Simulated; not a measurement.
# Band gap of CaS (Oldhamite) from density functionals to GW, part 2 of 2

Wanted: a ladder of band gaps for CaS (Oldhamite), from density functionals to G0W0.

Density functionals, hybrids and G0W0, plane waves, PAW. Known limits of the many-body steps: finite bands, screening cutoff and k mesh; no spin-orbit coupling in G0W0.

So far. Step 6 (DDH-PBE0 on the 4×4×4 mesh): Over mesh and listed points the gap is 3.745 eV, from k = Γ to k = (0.500, 0.000, 0.500). The least direct gap found is 4.649 eV, at k = (0.500, 0.000, 0.500). DDH-PBE0 against PBE0: 3.745 − 4.107 = −0.362 eV, with the same mesh, files and cutoff, and both edges at the same k points. Step 7 (G0W0@PBE, 6×6×6 mesh, 295 empty bands, screening to 200 …): Over 11 of 16 irreducible mesh points the G0W0 gap is 4.186 eV, from k = Γ to k = (0.000, -0.500, -0.500).

The database entry behind the starting cell differs from later determinations by our own check (0.1 to 0.3 % short, probably kX units), so it need not match the best structure at ambient conditions.

In doubt: masses and optical values from hybrid runs of this build are listed as unsure (step 8), which bears on the screening that GW takes from such a start.

**8. G0W0@HSE06, 6×6×6 mesh, 137 empty bands, screening to 120 eV, PAW set soft_1 files**

This step: G0W0 on HSE06, plane waves, PAW; PAW set soft_1.

input.yaml

```yaml
crystal:
  lattice:
    - [0.0, 2.843, 2.843]
    - [2.843, 0.0, 2.843]
    - [2.843, 2.843, 0.0]
  atoms:
    - { symbol: Ca, position: [0.0, 0.0, 0.0] }
    - { symbol: S, position: [0.5, 0.5, 0.5] }
kpoints:
  mp_grid: { grid: [6, 6, 6] }
hamiltonian:
  xc: hse06
  pseudopotentials: { kind: paw, paw: { folder: soft_1 } }
scf:
  occupations: { method: fixed }
gw:
  n_empty_bands: 137
  ecut_chi: 120
  qp_bands: [v2, c2]
  qp_kpoints: band_edges
  screening: { model: contour_deformation }
```

Started as:

```console
dft run input.yaml --threads 24 --pin off --max-ram 82944MiB --backend cuda --events-out ev --progress --plain --runs-dir out --devices 1 --max-vram 78GiB
```

Numbers of over 12 decimals in the logs are rounded to 6 here.

Log:

```text
GPUs: using 1 of 1 available (devices: 1).
[...]
Crystal: 2 atoms, lattice volume = 45.958 Å³
Basis set: ecut = 420 eV, 893 PW (Γ)
Bands: 12, of which v1, the nominal top of the filled ones, is band 8 counted from 1 (7 counted from 0)
Symmetry: 48 space group operations
[...]
k-points: 16 of 216
[...]
1     8      5.0278   -17.7740     1.7984   -15.4410  0.7959     4.4904     4.4932  root
     1     9     10.7935    -5.9769    -4.0936   -10.6905  0.8241    11.4174    11.4136  root
     1    10     11.3190    -6.3809    -4.4068   -11.6736  0.8165    12.2138    12.2049  root
[...]
14     7      3.5942   -17.1608     2.1910   -14.3750  0.7864     2.9949     2.9993  root
    14     8      4.0566   -17.4544     2.0676   -14.8254  0.7886     3.4915     3.4952  root
    14     9     11.6087    -6.4825    -4.3073   -11.5135  0.8134    12.3386    12.3324  root
    14    10     11.7714    -6.4492    -4.4184   -11.6362  0.8115    12.5472    12.5399  root
```

Elapsed: 8.3 s, on 1 × NVIDIA GB200 (shared by 2 runs) with 24 threads of Arm Neoverse V2, shared host; peak memory 1.3 GiB.

Numbers from this step:

```yaml
bands_summed: 145
rpa_eps_infinity_on_this_mesh_eigenvalues: 3.835, 3.835, 3.835
plane_waves_in_the_screening_matrix: 137
g0w0_gap_over_the_corrected_points: 4.497 eV
k_of_the_valence_top: 0, 0, 0
k_of_the_conduction_bottom: 0, -0.5, -0.5
starting_gap_on_the_mesh: 3.398 eV
z_at_the_valence_top: 0.7977
z_at_the_conduction_bottom: 0.8337
least_direct_g0w0_gap_over_the_corrected_points: 5.449 eV
```

Over 9 of 16 irreducible mesh points the G0W0 gap is 4.497 eV, from k = Γ to k = (0.000, -0.500, -0.500). The HSE06 gap of this run on the mesh is 3.398 eV. The two states that bound the G0W0 gap lie that far apart at the start, so the correction of the gap is 4.497 − 3.398 = +1.099 eV. G0W0@HSE06 against G0W0@PBE with 145 bands (a further run, in the table below): 4.497 − 4.077 = +0.420 eV, with the same mesh, files and cutoffs, and both edges at the same k points.

**9. G0W0@LDA, 6×6×6 mesh, 137 empty bands, screening to 120 eV, PAW set soft_1 files**

This step: G0W0 on LDA, plane waves, PAW; PAW set soft_1.

input.yaml, as its differences from that of step 8:

```diff
@@ -11,4 +11,4 @@
 hamiltonian:
-  xc: hse06
-  pseudopotentials: { kind: paw, paw: { folder: soft_1 } }
+  xc: lda
+  pseudopotentials: { kind: paw, paw: { folder: soft_1 }, xc_functional: pbe }
 scf:
```

Log:

```text
GPUs: using 1 of 1 available (devices: 1).
[...]
GPU FFT provider: cuFFT
GPU libraries: cuBLAS 13.8.1, cuFFT 12.4.0, cuSOLVER 12.3.2
[...]
Crystal: 2 atoms, lattice volume = 45.958 Å³
Basis set: ecut = 420 eV, 893 PW (Γ)
Bands: 12, of which v1, the nominal top of the filled ones, is band 8 counted from 1 (7 counted from 0)
Symmetry: 48 space group operations
[...]
k-points: 16 of 216
[...]
1    10     10.1627    -6.8269    -5.0928   -13.4895  0.7783    11.7806    11.7326  root
[...]
14     7      4.1086   -17.0138     2.4551   -13.7192  0.7477     3.2548     3.2692  root
    14     8      4.5231   -17.3561     2.3031   -14.2695  0.7504     3.7284     3.7396  root
    14     9     10.5225    -7.0697    -4.9941   -13.4545  0.7736    11.9526    11.9133  root
    14    10     10.6423    -7.0112    -5.1279   -13.5841  0.7709    12.1318    12.0873  root
[key lines of the parts left out:]
SCF converged after 7 iterations
Free energy (F): -2646.665095 eV
Fermi energy:    5.803830 eV
```

The job ended after 3.5 s (1 × NVIDIA GB200 (shared by 2 runs) with 24 threads; peak memory 1.1 GiB).

Numbers from this step:

| Property | Result |
| --- | --- |
| bands summed | 145 |
| RPA ε∞ on this mesh (eigenvalues) | 5.018, 5.018, 5.018 |
| plane waves in the screening matrix | 137 |
| G0W0 gap over the corrected points | 3.989 eV |
| k of the valence top | 0, 0, 0 |
| k of the conduction bottom | 0, -0.5, -0.5 |
| starting gap on the mesh | 2.138 eV |
| Z at the valence top | 0.7627 |
| Z at the conduction bottom | 0.8018 |
| least direct G0W0 gap over the corrected points | 4.888 eV |

Over 9 of 16 irreducible mesh points the G0W0 gap is 3.989 eV, from k = Γ to k = (0.000, -0.500, -0.500). The LDA gap of this run on the mesh is 2.138 eV. The two states that bound the G0W0 gap lie that far apart at the start, so the correction of the gap is 3.989 − 2.138 = +1.851 eV. G0W0@LDA against G0W0@HSE06 with 145 bands: 3.989 − 4.497 = −0.508 eV, with the same mesh, files and cutoffs, and both edges at the same k points.

**10. Gap and time by level**

Each gap is the least one over the points named; times are wall times on shared hosts, not benchmarks. A G0W0 time includes the run's own self-consistent start. Runs with listed points see these and the mesh alone, so an edge that moves elsewhere is missed. Rows marked * are further runs, not shown as steps, whose inputs differ from the G0W0 step on the same start in the columns given; solver thresholds can differ too. Symmetry makes (0.500, 0.000, 0.500) and (0.000, -0.500, -0.500) one point.

| level | mesh | files, cutoff | bands summed, screening | points | gap (eV) | valence top | conduction bottom | least direct gap (eV) | time |
| --- | --- | --- | --- | --- | --- | --- | --- | --- | --- |
| LDA | 8×8×8 | soft_1 PAW, 420 eV | - | mesh and listed points | 2.139 | Γ | (0.500, 0.000, 0.500) | 2.964 | 1.4 s |
| PBE | 8×8×8 | soft_1 PAW, 420 eV | - | mesh and path | 2.350 | Γ | (0.500, 0.000, 0.500) | 3.160 | 1.8 s |
| HSE06 | 4×4×4 | soft_1 PAW, 420 eV | - | mesh and listed points | 3.398 | Γ | (0.500, 0.000, 0.500) | 4.308 | 3.1 s |
| PBE0 | 4×4×4 | soft_1 PAW, 420 eV | - | mesh and listed points | 4.107 | Γ | (0.500, 0.000, 0.500) | 5.034 | 2.9 s |
| DDH-PBE0 | 4×4×4 | soft_1 PAW, 420 eV | - | mesh and listed points | 3.745 | Γ | (0.500, 0.000, 0.500) | 4.649 | 4.6 s |
| G0W0@PBE* | 6×6×6 | soft_1 PAW, 420 eV | 56, 60 eV | 11 of 16 irreducible mesh points | 3.882 | Γ | (0.000, -0.500, -0.500) | 4.827 | 3.6 s |
| G0W0@PBE* | 6×6×6 | soft_1 PAW, 420 eV | 145, 120 eV | 11 of 16 irreducible mesh points | 4.077 | Γ | (0.000, -0.500, -0.500) | 4.980 | 4.2 s |
| G0W0@PBE | 6×6×6 | soft_1 PAW, 420 eV | 303, 200 eV | 11 of 16 irreducible mesh points | 4.186 | Γ | (0.000, -0.500, -0.500) | 5.068 | 5.8 s |
| G0W0@PBE* | 4×4×4 | soft_1 PAW, 420 eV | 145, 120 eV | 6 of 8 irreducible mesh points | 4.052 | Γ | (0.000, -0.500, -0.500) | 4.953 | 2 s |
| G0W0@HSE06 | 6×6×6 | soft_1 PAW, 420 eV | 145, 120 eV | 9 of 16 irreducible mesh points | 4.497 | Γ | (0.000, -0.500, -0.500) | 5.449 | 8.3 s |
| G0W0@LDA | 6×6×6 | soft_1 PAW, 420 eV | 145, 120 eV | 9 of 16 irreducible mesh points | 3.989 | Γ | (0.000, -0.500, -0.500) | 4.888 | 3.5 s |

**11. Results**

```yaml
lda_over_mesh_and_listed_points: 2.139 eV
pbe_over_mesh_and_path: 2.350 eV
hse06_over_mesh_and_listed_points: 3.398 eV
pbe0_over_mesh_and_listed_points: 4.107 eV
ddh_pbe0_over_mesh_and_listed_points: 3.745 eV
g0w0_pbe_303_bands_6x6x6_over_11_of_16_irreducible_mesh_points: 4.186 eV
g0w0_hse06_over_9_of_16_irreducible_mesh_points: 4.497 eV
g0w0_lda_over_9_of_16_irreducible_mesh_points: 3.989 eV
known_limits: finite bands, screening cutoff and k mesh; no spin-orbit coupling in G0W0
```

**Reading.** The rows run from 2.139 eV (LDA) to 4.497 eV (G0W0@HSE06). They differ in mesh, bands and screening cutoff of G0W0 and the points over which the gap was sought as well as in level, so only pairs that share these are like for like. PBE against LDA: 2.350 − 2.139 = +0.211 eV, with the same mesh, files and cutoff, and both edges at the same k points. PBE0 against HSE06: 4.107 − 3.398 = +0.709 eV, with the same mesh, files and cutoff, and both edges at the same k points. DDH-PBE0 against PBE0: 3.745 − 4.107 = −0.362 eV, with the same mesh, files and cutoff, and both edges at the same k points. G0W0@HSE06 against G0W0@PBE with 145 bands: 4.497 − 4.077 = +0.420 eV, with the same mesh, files and cutoffs, and both edges at the same k points. G0W0@LDA against G0W0@HSE06 with 145 bands: 3.989 − 4.497 = −0.508 eV, with the same mesh, files and cutoffs, and both edges at the same k points. The dielectric-dependent hybrid took 0.199 of exact exchange, against 0.25 in PBE0. G0W0@PBE (303 bands, 6×6×6) moves the gap of its own start on the mesh by 4.186 − 2.350 = +1.836 eV, between the same two levels. Both edges that PBE shows over mesh and path lie at k points where levels were corrected. Levels at other points were not corrected, so a lower G0W0 gap elsewhere in the zone is not ruled out. G0W0@HSE06 moves the gap of its own start on the mesh by 4.497 − 3.398 = +1.099 eV, between the same two levels. Both edges that HSE06 shows over mesh and listed points lie at k points where levels were corrected. Levels at other points were not corrected, so a lower G0W0 gap elsewhere in the zone is not ruled out. G0W0@LDA moves the gap of its own start on the mesh by 3.989 − 2.138 = +1.851 eV, between the same two levels. Both edges that LDA shows over mesh and listed points lie at k points where levels were corrected. Levels at other points were not corrected, so a lower G0W0 gap elsewhere in the zone is not ruled out. For G0W0@PBE: from 56 bands and 60 eV to 303 bands and 200 eV the gap moves by 4.186 − 3.882 = +0.304 eV (rung by rung 3.882, 4.077, 4.186 eV); bands and screening cutoff rise together, so their parts are not told apart. A line in one over the bands through the two highest rungs gives 4.186 + (4.186 − 4.077) × 145 / (303 − 145) = 4.286 eV, and through the pair below 4.077 + (4.077 − 3.882) × 56 / (145 − 56) = 4.200 eV. The two differ by 0.086 eV, not under the 0.030 eV asked, so the law does not hold well over these rungs and the limit is not known. The other G0W0 rows are shown at one basis each (145 bands), so their distance from the limit is not known here. With the 4×4×4 mesh in place of the 6×6×6 mesh and all else as in the G0W0@PBE row with 145 bands, the gap differs by 4.052 − 4.077 = −0.025 eV, and that of the start by 2.342 − 2.350 = −0.008 eV. The G0W0 runs are scalar-relativistic. G0W0@PBE runs of this series with other atomic data on the same mesh, not shown as steps, give 4.019 eV (hard PAW, 520 eV, 145 bands, screening to 120 eV; the table's row with the same empty bands and screening cutoff has 4.077 eV); where bands and cutoffs differ too, the part of the files is not isolated.

[Paths, hosts, dates, memory and timing lines, banners, echoed tables and standing remarks are left out of the program output.]

[Logs are printed without paths, hosts, clocks, repeated set-up lines and the standing remarks that a program may print on its own settings, such as how far it seeks lower states.]

[Runs of the session that timed out or met a known fault of the program may be left out.]

[Cells called generated may have been cut or substituted from an entry of the Crystallography Open Database or the Materials Project.]

[Hosts, paths, dates, database ids (printed as entryN), source tags and the programs' standing remarks are cut or masked in the printed files.]

[Where an RPA ε∞ is given, it is that of the G0W0 mesh and is not shown converged in it. Names of k-points follow the symmetry that the program found, which can be lower than the space group named. Band edges on a path are those of the sampled points; other points can move an edge, and change direct to indirect where valleys lie close.]

[Hybrid gaps are those of their k-mesh and are not shown converged in it.]
